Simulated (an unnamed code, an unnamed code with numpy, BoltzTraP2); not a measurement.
# Band extrema and thermoelectric coefficients of KI, part 2 of 2

How do electrons and holes move in KI? Find the band edges, their curvature and the transport coefficients against doping.

unnamed code; DFT LDA, scalar-relativistic, plane waves, PAW.

So far, gap on the ground-state mesh (eV): step 2 (a first look on a coarse mesh) 2.98; step 3 (relaxing the structure) 3.32; step 6 (bands over the whole zone) 3.32; step 7 (curvature at the band edges) 3.32.

## Step 8: Boltzmann transport at constant relaxation time

Boltzmann transport with one relaxation time: doping only moves the chemical potential, and τ drops out of the Seebeck and Hall coefficients.

This step: DFT LDA, scalar-relativistic, plane waves, PAW (unnamed code with numpy post-processing).

Numbers from this step:

- hole density-of-states mass at 300 K: 2.32 m_e, all valleys
- electron density-of-states mass at 300 K: 0.265 m_e, all valleys; rough where light
- gap used: 3.322 eV

Rigid bands, constant relaxation time; rows that the mesh does not resolve are left out; x, y and z agree. Transport, by row, the first 40 of 48 rows:

```
T (K)  doping (cm^-3, + holes)  mu - E_VBM (eV)  S x (uV/K)  sigma/tau x (1/(Ω m s))  kappa_e/tau x (W/(m K s))  S² sigma/tau x (W/(m K² s))  R_H, B along z (cm³/C)  Lorenz number (1e-8 V²/K²)  conductivity mass (m_e)  minority/majority carriers  mean S with tau ~ 1/DOS (uV/K)
  300                 -1.00e21             3.81       -32.4                  6.04e19                    4.34e14                      6.34e10                -0.00615                         2.4                    0.467                    8.70e-66                           -16.7
  300                 -3.00e20            3.635       -61.8                  2.07e19                    1.47e14                      7.91e10                  -0.021                        2.37                    0.408                    2.60e-62                           -20.8
  300                 -1.00e20            3.541       -80.7                  8.09e18                    6.58e13                      5.27e10                 -0.0633                        2.71                    0.348                    2.90e-60                            25.2
  300                 -3.00e19            3.442         -90                  2.83e18                    2.12e13                      2.29e10                  -0.208                         2.5                    0.299                    4.50e-58                           -38.2
  300                 -1.00e19            3.373        -147                  9.94e17                    6.39e12                      2.15e10                  -0.623                        2.14                    0.283                    1.90e-56                          -100.4
  300                 -3.00e18            3.326      -235.3                  3.05e17                    1.81e12                      1.69e10                   -2.07                        1.98                    0.277                    4.00e-55                          -186.6
  300                 -1.00e18            3.292      -325.2                  1.02e17                    5.92e11                      1.08e10                   -6.22                        1.93                    0.276                    4.40e-54                          -275.1
  300                 -1.00e17            3.231      -521.5                  1.02e16                    5.86e10                       2.79e9                   -62.3                         1.9                    0.275                    4.80e-52                          -470.4
  300                  1.00e17           0.1755       802.1                  3.94e15                    2.25e10                       2.54e9                    32.4                         1.9                    0.714                    4.80e-52                           747.4
  300                  1.00e18           0.1159       603.8                  3.94e16                    2.25e11                      1.44e10                    3.24                         1.9                    0.714                    4.80e-54                           549.1
  300                  3.00e18           0.0873       509.4                  1.18e17                    6.75e11                      3.07e10                    1.08                         1.9                    0.715                    5.30e-55                           454.7
  300                  1.00e19           0.0555       406.3                  3.94e17                    2.26e12                      6.50e10                   0.324                        1.91                    0.715                    4.60e-56                           352.1
  300                  3.00e19           0.0252       313.7                  1.18e18                    6.81e12                      1.16e11                   0.108                        1.93                    0.717                    4.80e-57                           260.4
  300                  1.00e20          -0.0126       216.6                  3.90e18                    2.32e13                      1.83e11                   0.032                        1.98                    0.723                    3.30e-58                           166.1
  300                  3.00e20          -0.0585       138.8                  1.14e19                    7.20e13                      2.20e11                  0.0104                         2.1                     0.74                    1.90e-59                            93.2
  300                  1.00e21          -0.1394        77.3                  3.57e19                    2.47e14                      2.13e11                 0.00289                        2.31                     0.79                    2.50e-61                            38.1
  600                 -1.00e21            3.803       -63.6                  5.98e19                    8.26e14                      2.42e11                -0.00616                         2.3                    0.471                    3.20e-33                             -32
  600                 -3.00e20            3.618      -111.5                  2.03e19                    2.83e14                      2.52e11                 -0.0211                        2.32                    0.416                    3.80e-31                           -21.9
  600                 -1.00e20            3.506      -150.4                  7.66e18                    1.23e14                      1.73e11                  -0.064                        2.67                    0.368                    9.90e-30                           -19.6
  600                 -3.00e19            3.404      -196.6                  2.57e18                    4.36e13                      9.94e10                  -0.213                        2.82                    0.329                    2.40e-28                           -87.2
  600                 -1.00e19            3.327      -265.3                  9.00e17                    1.47e13                      6.33e10                  -0.635                        2.72                    0.313                    3.20e-27                          -168.4
  600                 -3.00e18            3.256      -358.9                  2.75e17                    4.38e12                      3.54e10                   -2.11                        2.65                    0.307                    4.10e-26                          -266.3
  600                 -1.00e18            3.197      -450.5                  9.22e16                    1.46e12                      1.87e10                   -6.34                        2.63                    0.306                    3.90e-25                          -359.2
  600                 -1.00e17            3.076      -647.6                  9.25e15                    1.45e11                       3.88e9                   -63.4                        2.62                    0.305                    4.00e-23                          -556.8
  600                  1.00e17           0.4102       906.3                  3.67e15                    4.52e10                       3.01e9                    30.1                        2.05                    0.769                    4.00e-23                           838.3
  600                  1.00e18           0.2911       707.9                  3.66e16                    4.52e11                      1.84e10                    3.01                        2.05                    0.769                    4.00e-25                           639.9
  600                  3.00e18           0.2341       613.3                  1.10e17                    1.36e12                      4.14e10                       1                        2.05                    0.769                    4.50e-26                           545.4
  600                  1.00e19           0.1715       509.8                  3.66e17                    4.52e12                      9.52e10                     0.3                        2.06                    0.769                    4.00e-27                           441.9
  600                  3.00e19           0.1135         416                  1.10e18                    1.36e13                      1.90e11                  0.0999                        2.06                    0.771                    4.30e-28                           348.2
  600                  1.00e20           0.0472       315.1                  3.63e18                    4.55e13                      3.61e11                  0.0298                        2.09                    0.775                    3.60e-29                           247.7
  600                  3.00e20          -0.0206       228.2                  1.07e19                    1.38e14                      5.59e11                  0.0097                        2.14                    0.788                    3.20e-30                           161.4
  600                  1.00e21          -0.1163       147.8                  3.40e19                    4.66e14                      7.44e11                  0.0027                        2.28                    0.828                    1.50e-31                            80.8
  900                 -1.00e21             3.79       -92.1                  5.90e19                    1.18e15                      5.00e11                -0.00617                        2.22                    0.478                    3.50e-22                           -43.6
  900                 -3.00e20            3.589      -152.5                  1.97e19                    4.01e14                      4.59e11                 -0.0211                        2.26                    0.428                    1.60e-20                           -40.8
  900                 -1.00e20            3.459      -209.9                  7.20e18                    1.63e14                      3.17e11                 -0.0643                        2.51                    0.391                    2.50e-19                           -68.1
  900                 -3.00e19            3.341        -283                  2.31e18                    5.61e13                      1.85e11                  -0.215                         2.7                    0.365                    3.80e-18                          -144.5
  900                 -1.00e19            3.245      -364.5                  7.94e17                    1.96e13                      1.05e11                  -0.647                        2.75                    0.355                    3.90e-17                          -230.3
  900                 -3.00e18            3.148      -462.9                  2.41e17                    5.98e12                      5.16e10                   -2.16                        2.76                    0.351                    4.60e-16                          -330.7
  900                 -1.00e18            3.062        -556                  8.06e16                    2.00e12                      2.49e10                   -6.47                        2.76                     0.35                    4.20e-15                          -424.4
  900                 -1.00e17            2.882      -753.7                  8.07e15                    2.01e11                       4.58e9                   -64.7                        2.77                    0.349                    4.20e-13                          -622.4
```

Mean of the diagonal. The Seebeck coefficient by p-type doping:

```
p-type doping (cm^-3)  300 K (μV/K)  600 K (μV/K)  900 K (μV/K)
               1.0e17           802           906           977
               1.0e18           604           708           778
               3.0e18           509           613           684
               1.0e19           406           510           580
               3.0e19           314           416           486
               1.0e20           217           315           384
               3.0e20           139           228           294
               1.0e21          77.3           148           204
```

The density of states has structure finer than the step of the table below, so its rows give means over 0.2 eV, whole bins alone (the curve runs from -1.5 to 4.82 eV). Peaks (eV: height): -0.42: 4.91.

The density of states by energy, zero at the valence-band maximum; means over each step:

energy (eV), density of states (states/eV/cell) and a bar:
```
     -1.4       2.02 #################
     -1.2       1.93 ################
     -1.0       1.99 #################
     -0.8       2.14 ##################
     -0.6       2.63 ######################
     -0.4       3.58 ##############################
     -0.2       1.16 ##########
      0.0       0.19 ##
      0.2       0.00 
      0.4       0.00 
      0.6       0.00 
      0.8       0.00 
      1.0       0.00 
      1.2       0.00 
      1.4       0.00 
      1.6       0.00 
      1.8       0.00 
      2.0       0.00 
      2.2       0.00 
      2.4       0.00 
      2.6       0.00 
      2.8       0.00 
      3.0       0.00 
      3.2       0.00 
      3.4       0.02 
      3.6       0.16 #
      3.8       0.34 ###
      4.0       0.49 ####
      4.2       0.65 #####
      4.4       0.95 ########
      4.6       1.27 ###########
```

Settings: bands on 16×16×16 points, 1115 star functions (5 a point), sums on 96×96×96; no shift of the gap.

The thermal density-of-states mass of electrons, 0.27 mₑ, agrees with 0.26 mₑ from the curvature and the valley count.

## Step 9: The same bands in BoltzTraP2

BoltzTraP2 reads the same dense bands, as an independent check.

This step: DFT LDA, scalar-relativistic, plane waves, PAW; rigid bands, constant relaxation time (BoltzTraP2 26.3.1).

Started as:

```
btp2 -vv -n 2 interpolate -m 5 -e -0.2 -E 0.2 boltztrap.boltztrap
btp2 -vv -n 2 integrate interpolation.bt2 250:800:250
```

Run time: 4.9 s. Hardware: 2 threads of Arm Neoverse V2, shared host; peak memory 0.37 GiB; 5.4 s of CPU time.

Resolved: 1.6 or more steps of the interpolation mesh to the thermal or Fermi wavevector, and some 400 points in the thermal shell; interpolated between the rows of .condtens and .halltens to the stated doping; x, y and z agree. Transport, by row:

```
T (K)  doping (cm^-3, + holes)  mu - E_VBM (eV)  S x (uV/K)  sigma/tau x (1/(Ω m s))  kappa_e/tau x (W/(m K s))  R_H xyz, B along z (cm³/C)  resolved by the mesh
  250                 -1.00e21             3.81       -24.6                  6.06e19                    3.56e14                     -0.0062                    no
  250                 -3.00e20            3.637       -52.7                  2.13e19                    1.22e14                     -0.0205                    no
  250                 -1.00e20            3.544       -64.2                  8.29e18                    5.30e13                      -0.062                    no
  250                 -3.00e19            3.444         -77                  2.74e18                    1.84e13                      -0.216                    no
  250                 -1.00e19            3.378      -132.4                  1.02e18                    5.01e12                      -0.608                    no
  250                 -1.00e18            3.304      -299.6                  1.02e17                    5.15e11                       -6.31                    no
  250                  1.00e18            0.091       580.9                  3.92e16                    1.77e11                        3.35                   yes
  250                  1.00e19           0.0403       382.8                  3.94e17                    1.80e12                       0.332                   yes
  250                  3.00e19           0.0144       289.2                  1.19e18                    5.57e12                       0.109                   yes
  250                  1.00e20          -0.0191       192.8                  3.92e18                    1.95e13                      0.0323                   yes
  250                  3.00e20          -0.0623       117.8                  1.15e19                    6.09e13                      0.0104                    no
  250                  1.00e21          -0.1419        68.3                  3.63e19                    2.01e14                     0.00287                    no
  500                 -1.00e21            3.805       -52.7                  5.97e19                    7.00e14                     -0.0062                   yes
  500                 -3.00e20            3.624       -96.5                  2.06e19                    2.38e14                     -0.0209                   yes
  500                 -1.00e20            3.519        -128                  7.83e18                    1.06e14                     -0.0637                    no
  500                 -3.00e19            3.419      -162.7                  2.67e18                    3.71e13                      -0.211                    no
  500                 -1.00e19            3.347      -227.1                  9.40e17                    1.20e13                      -0.627                   yes
  500                 -1.00e18            3.233      -410.9                  9.61e16                    1.15e12                       -6.28                   yes
  500                  1.00e18           0.2294       677.9                  3.74e16                    3.72e11                        3.11                   yes
  500                  1.00e19           0.1295         480                  3.74e17                    3.75e12                        0.31                   yes
  500                  3.00e19           0.0808       386.4                  1.12e18                    1.13e13                       0.103                   yes
  500                  1.00e20           0.0241       286.1                  3.71e18                    3.80e13                      0.0307                   yes
  500                  3.00e20          -0.0361       201.2                  1.09e19                    1.16e14                        0.01                   yes
  500                  1.00e21          -0.1263       125.8                  3.46e19                    3.95e14                     0.00278                   yes
  750                 -1.00e21            3.796       -77.7                  5.92e19                    1.01e15                    -0.00619                   yes
  750                 -3.00e20            3.604      -132.6                  2.01e19                    3.43e14                      -0.021                   yes
  750                 -1.00e20            3.484      -181.7                  7.44e18                    1.44e14                      -0.064                   yes
  750                 -3.00e19            3.375      -243.6                  2.44e18                    5.09e13                      -0.214                   yes
  750                 -1.00e19             3.29      -319.5                  8.45e17                    1.77e13                       -0.64                   yes
  750                 -1.00e18            3.133      -508.1                  8.61e16                    1.79e12                        -6.4                   yes
  750                  1.00e18           0.3897       745.8                  3.51e16                    5.55e11                        2.87                   yes
  750                  1.00e19           0.2405       547.8                  3.51e17                    5.57e12                       0.287                   yes
  750                  3.00e19           0.1685       453.8                  1.05e18                    1.67e13                      0.0954                   yes
  750                  1.00e20           0.0874       352.3                  3.48e18                    5.59e13                      0.0284                   yes
  750                  3.00e20           0.0074       263.7                  1.03e19                    1.68e14                     0.00926                   yes
  750                  1.00e21          -0.0982       178.6                  3.29e19                    5.52e14                     0.00257                   yes
```

## Step 10: Results

| Quantity | Value |
| --- | --- |
| gap | 3.322 eV, indirect |
| valence-band maximum | M |
| conduction-band minimum | Γ |
| electron masses (mₑ) | 0.261, 0.261, 0.261 |
| hole masses (mₑ) | 0.286, 2.04, 2.04 |
| hole valleys | 3 |
| Seebeck coefficient at 300 K, n-type 1e19 cm⁻³ (x, y, z) | -147, -147, -147 µV/K |
| Seebeck coefficient at 300 K, p-type 1e19 cm⁻³ (x, y, z) | 406, 406, 406 µV/K |

KI has an indirect gap of 3.32 eV at this level, from M to Γ, with conductivity masses of 0.26 mₑ (from the curvature) for electrons and 0.67 mₑ for holes. The conduction valley is nearly isotropic. A second conduction valley lies only 0.208 eV higher and fills at high doping or temperature. At 1e20 cm⁻³ and 300 K the power factor over τ is larger for holes, by a factor of 3.5; equal relaxation times are assumed, which favours heavy bands. Between 1e17 and 1e18 cm⁻³ the Seebeck coefficient of holes falls by 198 µV/K, the (k/e) ln 10 = 198 µV/K a decade of a non-degenerate gas. Holes in wide-gap halides tend to trap themselves and hop, and such crystals are hard to dope, so the p-type rows are formal. The order of the valleys is fragile: by their volume potentials in LDA the M valley drops below the Γ valley at a volume change of about -4.6 %. Semilocal functionals usually give gaps that are too small, and light masses that are too light along with them. Spin–orbit coupling is left out, which can shift and split bands of the heavier elements.

[Launcher and loader lines and one remark on files are left out of these logs.]

[Logs are printed without paths, hosts, clocks, repeated set-up lines and the standing remarks that a program may print on its own settings, such as how far it seeks lower states.]

[Hosts, paths, dates, database ids (printed as entryN), source tags and the programs' standing remarks are cut or masked in the printed files.]
